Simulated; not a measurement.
# B_i (void) (+1) in a 126-atom cell of Si3N4 (P6_3/m), part 2 of 2

Wanted: the geometry of B_i (void) at charge +1 in Si3N4 (P6_3/m), and the states that it brings. We take a cell of 126 host atoms with 1 B put in.

Plane-wave PAW DFT, PBEsol; relaxation and single points of a defect supercell at fixed charge in a uniform background.

So far. Step 2 (Relaxing the atoms, PBEsol): Among the atoms that came to bonding distance: N76–B127 1.54 Å (from 2.52).

### Step 3. Single point

Level of this step: plane-wave PAW DFT, PBEsol; single point of a charged defect supercell on the structure relaxed with PBEsol; PAW set soft_1.

Defect states can disperse in a cell of this size, so the energy is taken again at a 2×2×2 shifted mesh, on the relaxed structure. This run also reports how far each state near the gap is spread.

The sampling is now a 2×2×2 shifted mesh.

qp1.point/input.yaml

```yaml
crystal:
  checkpoint: "../qp1.relax.run"
  host: checkpoint
total_charge: 1
basis:
  ecutwfc: 420
  xc_grid: 2
hamiltonian:
  xc: pbesol
  pseudopotentials: { kind: paw, paw: { folder: soft_1 }, xc_functional: pbe }
kpoints:
  mp_grid: { grid: [2, 2, 2], shift: [0.5, 0.5, 0.5] }
scf:
  occupations: { method: fermi_dirac, width: 0.01 }
  max_iter: 100
output:
  forces: true
  eigenvalues: true
  charged_corrections:
    epsilon: [4.29, 4.29, 4.37]
    static_epsilon: [8.29, 8.29, 8.25]
    defect_position: [0.0, 1.0, 0.666667]
  eigenstates: { localisation: true }
  populations: true
  band_densities: [{ bands: [v1, v1] }, { bands: [c1, c1] }]
  write_density: true
  write_potential: true
  volumetric_format: npy
checkpoint:
  read: "../qp1.relax.run"
  write: "../qp1.point.run"
  compress: false
  write_wavefunctions: false
  write_every: 100000
```

On the command line:

```console
dft run input.yaml --threads 4 --pin off --max-ram 15073MiB --backend cpu --events-out ev --progress --plain --runs-dir out
```

Numbers of over 12 decimals in the logs are rounded to 6 here.

Log:

```text
[...]
crystal.checkpoint: the structure is that of <dir>, a `relax` run, at its step 15: its result, under pbesol at a charge of 1 e; 127 atoms read, 0 with a starting moment; crystal.structure_sha256 for this input is
[...]
Crystal: 127 atoms, lattice volume = 1318.628 Å³
Basis set: ecut = 420 eV, 25805 PW (Γ), exchange–correlation on 180×180×120 points (8 copies of the dense FFT grid, shifted against one another)
Bands: 416, of which v1, the nominal top of the filled ones, is band 289 counted from 1 (288 counted from 0)
Symmetry: 1 space group operations
[...]
k-points: 4 of 8 (time reversal used)
[...]
iter 1 solved again at ethr=4.06e-8 eV; its pass at ethr=3.10e-3 eV (dr2=2.35e-4 eV) is discarded
[...]
SCF iter   4: F=-61121.361328 eV  HF=-61121.361327 eV  |F-HF|=9.77e-9  |Δ(HF+E_count)|=   1.65e-8  Δρ=1.24e-6  dr2=2.16e-8  ethr=1.73e-11  ⟨swp⟩=15.2  Hψ=11688  notcnv=0
SCF 1 converged in 4 iterations: F = -61121.361328 eV  dr2 = 2.16e-8
[...]
SCF converged after 4 iterations
Free energy (F): -61121.361328 eV
[...]
Internal energy: -61121.361328 eV  (E = F + TS)
E sigma→0 (E₀):  -61121.361328 eV
Fermi energy:    9.871009 eV
[...]
--- Forces (eV/Å), atoms counted from 1 ---
  atom   1  Si    -0.00110123    -0.00138285    -0.00333401
  atom   2  Si    -0.00017442     0.00140680    -0.00137177
  [... 40 atoms left out ...]
  atom  43  Si    -0.00287657     0.00932221     0.00096032
  [... 13 atoms left out ...]
  atom  57  Si     0.00129240     0.00332966    -0.00057752
  [... 11 atoms left out ...]
  atom  69  N      0.00095569     0.00522492     0.00014793
  [... 6 atoms left out ...]
  atom  76  N     -0.00173759    -0.00190593     0.00147139
  [... 7 atoms left out ...]
  atom  84  N      0.00051362     0.00049252     0.00047725
  [... 8 atoms left out ...]
  atom  93  Si    -0.00491681    -0.00051276     0.00250270
  [... 18 atoms left out ...]
  atom 112  N      0.00341924     0.00305428     0.00113446
  [... 4 atoms left out ...]
  atom 117  N      0.00370376    -0.00113343    -0.00182285
  [... 3 atoms left out ...]
  atom 121  N      0.00197155    -0.00171935     0.00044985
  [... 5 atoms left out ...]
  atom 127  B      0.00411459    -0.00438591    -0.00383599
  max |Σ_I F_I| component: 2.52e-5 eV/Å
[...]
F Makov-Payne    = n/a  (the rows are of the electrons' constant alone; dft place-levels tells what screens the charge)
[...]
--- Band table (eV) ---
[...]
[... further k-points left out ...]
--- Löwdin populations: 127 sites ---
  site symbol       q [e]
     0     Si      2.6430
     1     Si      2.6388
  [... 40 atoms left out ...]
    42     Si      2.6714
  [... 13 atoms left out ...]
    56     Si      2.6407
  [... 11 atoms left out ...]
    68      N      5.8761
  [... 6 atoms left out ...]
    75      N      5.6761
  [... 7 atoms left out ...]
    83      N      5.8816
  [... 8 atoms left out ...]
    92     Si      2.6366
  [... 18 atoms left out ...]
   111      N      5.8534
  [... 4 atoms left out ...]
   116      N      5.8885
  [... 3 atoms left out ...]
   120      N      5.8652
  [... 5 atoms left out ...]
   126      B      3.0338
  spilling = 0.013994 (of n_electrons = 578.000000)
--- Band densities, each state counted as filled ---
  window                                       electrons  max residual (eV)  cut levels
  bands: [v1, v1]                               2.000000             1.8e-9           0
  bands: [c1, c1]                               2.000000             1.2e-4           0
```

Elapsed: 3.1 min, on 4 threads of Arm Neoverse V2, shared host; peak memory 8.9 GiB; 12 min of CPU time.

The column dr2 measures how far the density is from self-consistency, as an energy; F and HF (Harris–Foulkes) agree once it is small.

Under PBEsol at a 2×2×2 shifted mesh the largest force component on this structure is 0.01 eV/Å.

States next to the filling edge at the first k-point, on the run's own zero (eigenstates.tsv). The participation number counts the atoms that a state is spread over, of 127; bands count from 0.

```tsv
spin	band	energy (eV)	occupation	participation	largest share on	share
both	283	7.725	2.00	61.6	N22	0.03
both	284	7.791	2.00	30.5	N108	0.07
both	285	7.894	2.00	27.7	N106	0.08
both	286	7.924	2.00	67.6	N105	0.03
both	287	8.003	2.00	33.9	N63	0.07
both	288	8.752	2.00	3.3	B127	0.53
both	289	10.993	0.00	4.1	B127	0.48
both	290	11.098	0.00	2.9	B127	0.57
both	291	12.609	0.00	55.1	Si46	0.05
both	292	12.739	0.00	38.2	Si88	0.07
both	293	12.767	0.00	71.1	Si88	0.04
```

Under PBEsol at the first k-point of a 2×2×2 shifted mesh, the highest filled state is spread over 3 of 127 atoms, and the lowest empty one, 2.24 eV above it, is spread over 4 of 127 atoms.

Löwdin populations of the atoms near the centre, and their excess over far atoms of the same element, which can also hold differences between inequivalent host sites (the log counts sites from 0):

```tsv
atom	distance from the centre (Å)	electrons	excess
B127	0.99	3.034	-
N76	2.33	5.676	-0.223
N112	2.51	5.853	-0.046
N117	2.52	5.888	-0.011
N121	2.53	5.865	-0.034
N84	2.60	5.882	-0.018
N69	2.64	5.876	-0.023
Si57	2.78	2.641	0.002
```

Smooth density of the highest filled band in the ac plane at fractional y = 0.000, through the centre, with atoms of Si and N and B within 0.45 Å of it.

Ten steps, logarithmic in the rise over the least value, from '0' (0.00 Å⁻³) to '9' (0.58 Å⁻³), each cell a mean:
```
0000000000000000000000000000000000000
0000000000000000000000000000000000000
0000000000000000000000000000000000000
0000000000000000000000000000000000000
1100000000000000000000000000000000001
2220000000010000000000000000000000012
5542001000011000000000000000000000124
7763000000000000000000000000000000246
9973011000000000000000000000000000357
9963011000000000000000000000000001368
9973011000000000000000000000000000358
8864000000000000000000000000000000246
6653000000011000000000000000000000135
3331000000011000000000000000000000023
1110000000000000000000000000000000001
0000000000000000000000000000000000000
0000000000000000000000000000000000000
0000000000000000000000000000000000000
0000000000000000000000000000000000000
0000000000000000000000000000000000000
0000000000000000000000000000000000000
0000000000000000000000000000000000000
0000000000000000000000000000000000000
0000000000000000000000000000000000000
```
Columns run along a (13.2 Å), rows up along c (8.7 Å). Atoms in or near the plane, at fractional coordinates: Si at (0.21, 0.08), Si at (0.79, 0.25), N at (0.67, 0.25), N at (0.33, 0.08), Si at (0.21, 0.41), Si at (0.79, 0.58), N at (0.67, 0.58), N at (0.33, 0.42), Si at (0.21, 0.76), Si at (0.79, 0.92), N at (0.67, 0.92), N at (0.33, 0.75), B at (0.06, 0.58).

Smooth density of the lowest empty band in the ac plane at fractional y = 0.000, through the centre, with atoms of Si and N and B within 0.45 Å of it.

Ten steps, logarithmic in the rise over the least value, from '0' (0.00 Å⁻³) to '9' (0.50 Å⁻³), each cell a mean:
```
0000000000000000000000000000000000000
0000000000000000000000000000000000000
0000000000000000000000000000000000000
0000000000000000000000000000000000000
0000000000001110000000000000000000000
0000011100011100000000000000000000000
0011001221023100000000000000000000000
0144311332001100000000000000000000011
1478630232100000000000000000000000012
1799740232100000000000000000000000012
1699740232100000000000000000000000012
0366521332000000000000000000000000011
0022101221012100000000000000000000000
0000001110022100000000000000000000000
0000011000001210000000000000000000000
0000000000000110000000000000000000000
0000000000000000000000000000000000000
0000000000000000000000000000000000000
0000000000000000000000000000000000000
0000000000000000000000000000000000000
0000000000000000000000000000000000000
0000000000000000000000000000000000000
0000000000000000000000000000000000000
0000000000000000000000000000000000000
```
Columns run along a (13.2 Å), rows up along c (8.7 Å). Atoms in or near the plane, at fractional coordinates: Si at (0.21, 0.08), Si at (0.79, 0.25), N at (0.67, 0.25), N at (0.33, 0.08), Si at (0.21, 0.41), Si at (0.79, 0.58), N at (0.67, 0.58), N at (0.33, 0.42), Si at (0.21, 0.76), Si at (0.79, 0.92), N at (0.67, 0.92), N at (0.33, 0.75), B at (0.06, 0.58).

Electrostatic potential energy in the ac plane at fractional y = 0.000, through the centre, with atoms of Si and N and B within 0.45 Å of it. With pseudopotentials it is smooth inside the atoms' cores, unlike the true potential.

Values in eV, 13 rows by 16 columns, each cell a mean:
```
 14  13   8   5  10  13  12  13  12   8 -23 -12 -21 -17  10  14
 14  13   7   0   9  12  12  12  12   9 -18  -9 -20 -15  10  14
 13  11  -9 -22  -9 -20   5  11  13  12  12  11   3   5  12  14
 11   9  -9 -22 -12 -28   2  11  13  12  13  12   6   7  13  14
 -7  -6   4  -1   8   8  11  12  12  10 -11  -3 -17 -12  11  13
-20 -16   6   6  11  13  13  13  12   8 -26 -15 -21 -18   9  12
  5   4  -1 -16   1  -9   8  12  12  11   6   7  -5  -1  12  13
 13  10 -12 -19 -16 -32   1  11  13  13  13  12   8   9  13  14
 14  12  -1 -17   2  -1  10  12  12  11   1   5  -9  -4  11  14
 14  13   9   6  10  13  13  13  12   7 -28 -17 -21 -18   9  14
 14  12   4  -7   7   5  11  12  12  10  -6   0 -15  -8  11  14
 14  11 -12 -21 -13 -30   2  11  13  13  13  12   7   8  13  14
 14  12  -6 -22  -4 -16   7  11  13  12  10  10   1   4  12  14
```
Columns run along a (13.2 Å; values clipped at the 3rd and 97th percentile), rows up along c (8.7 Å). Atoms in or near the plane, at fractional coordinates: Si at (0.21, 0.08), Si at (0.79, 0.25), N at (0.67, 0.25), N at (0.33, 0.08), Si at (0.21, 0.41), Si at (0.79, 0.58), N at (0.67, 0.58), N at (0.33, 0.42), Si at (0.21, 0.76), Si at (0.79, 0.92), N at (0.67, 0.92), N at (0.33, 0.75), B at (0.06, 0.58).

### Step 4. Outcome

```yaml
charge: +1
total_moment: none, the run has no spin polarisation
energy_gained_in_the_first_finished_relaxation_of_this_state_as_set_up: 5.50 eV, from the start as set up
largest_displacement_from_the_places_given_at_the_start: 0.99 Å
neighbours_of_b127: N 1.54, Si 2.42, N 2.52, N 2.53, Si 2.57, Si 2.57, Si 2.61 Å
correction_by_place_levels_image_charge_and_alignment_pbesol: 0.29 eV
highest_filled_state_at_the_first_k_point: spread over 3 of 127 atoms
lowest_empty_state_at_the_first_k_point: 2.24 eV above it, spread over 4 of 127 atoms
```

In words: At charge +1 the cell relaxes by 5.50 eV from its start (a figure that depends in part on that start) in its first finished relaxation; after the last one (PBEsol) atoms stand up to 0.99 Å from the places given at the start; at the first k-point the highest filled state is spread over 3 of 127 atoms and the lowest empty one lies 2.24 eV above it. place-levels (PBEsol) holds charge +1 at 0 μB, and puts (+2/+1) at 0.71 eV and (+1/0) at 2.48 eV (no change of the lowest state) above the valence top, with a gap of 4.19 eV. The energy fell by 5.503 eV from the randomly displaced start; against the sites as typed, B127 ends farthest off, by 0.99 Å, once the mean shift is taken out. B127 ends 0.99 Å from where it was put, so the defect's name tells the start alone. Against a neutral run at the same places, place-levels reads the difference in charge as narrow (1.68 Å where it is widest against the cell, wide from 1.98 Å); the carrier so read can be that of either run. Keep in mind: the images are only 8.7 Å apart; PBEsol makes the gap too small and tends to spread out bound carriers.

[Logs are printed without paths, hosts, clocks, repeated set-up lines and the standing remarks that a program may print on its own settings, such as how far it seeks lower states.]

[Hosts, paths, dates, database ids (printed as entryN), source tags and the programs' standing remarks are cut or masked in the printed files.]

[A defect's name tells the site on which it was built; relaxed atoms can leave that site.]

[For some hosts the program warned that the k-mesh of the response run may be too coarse for force constants and the static dielectric constant; such warnings are not shown here.]
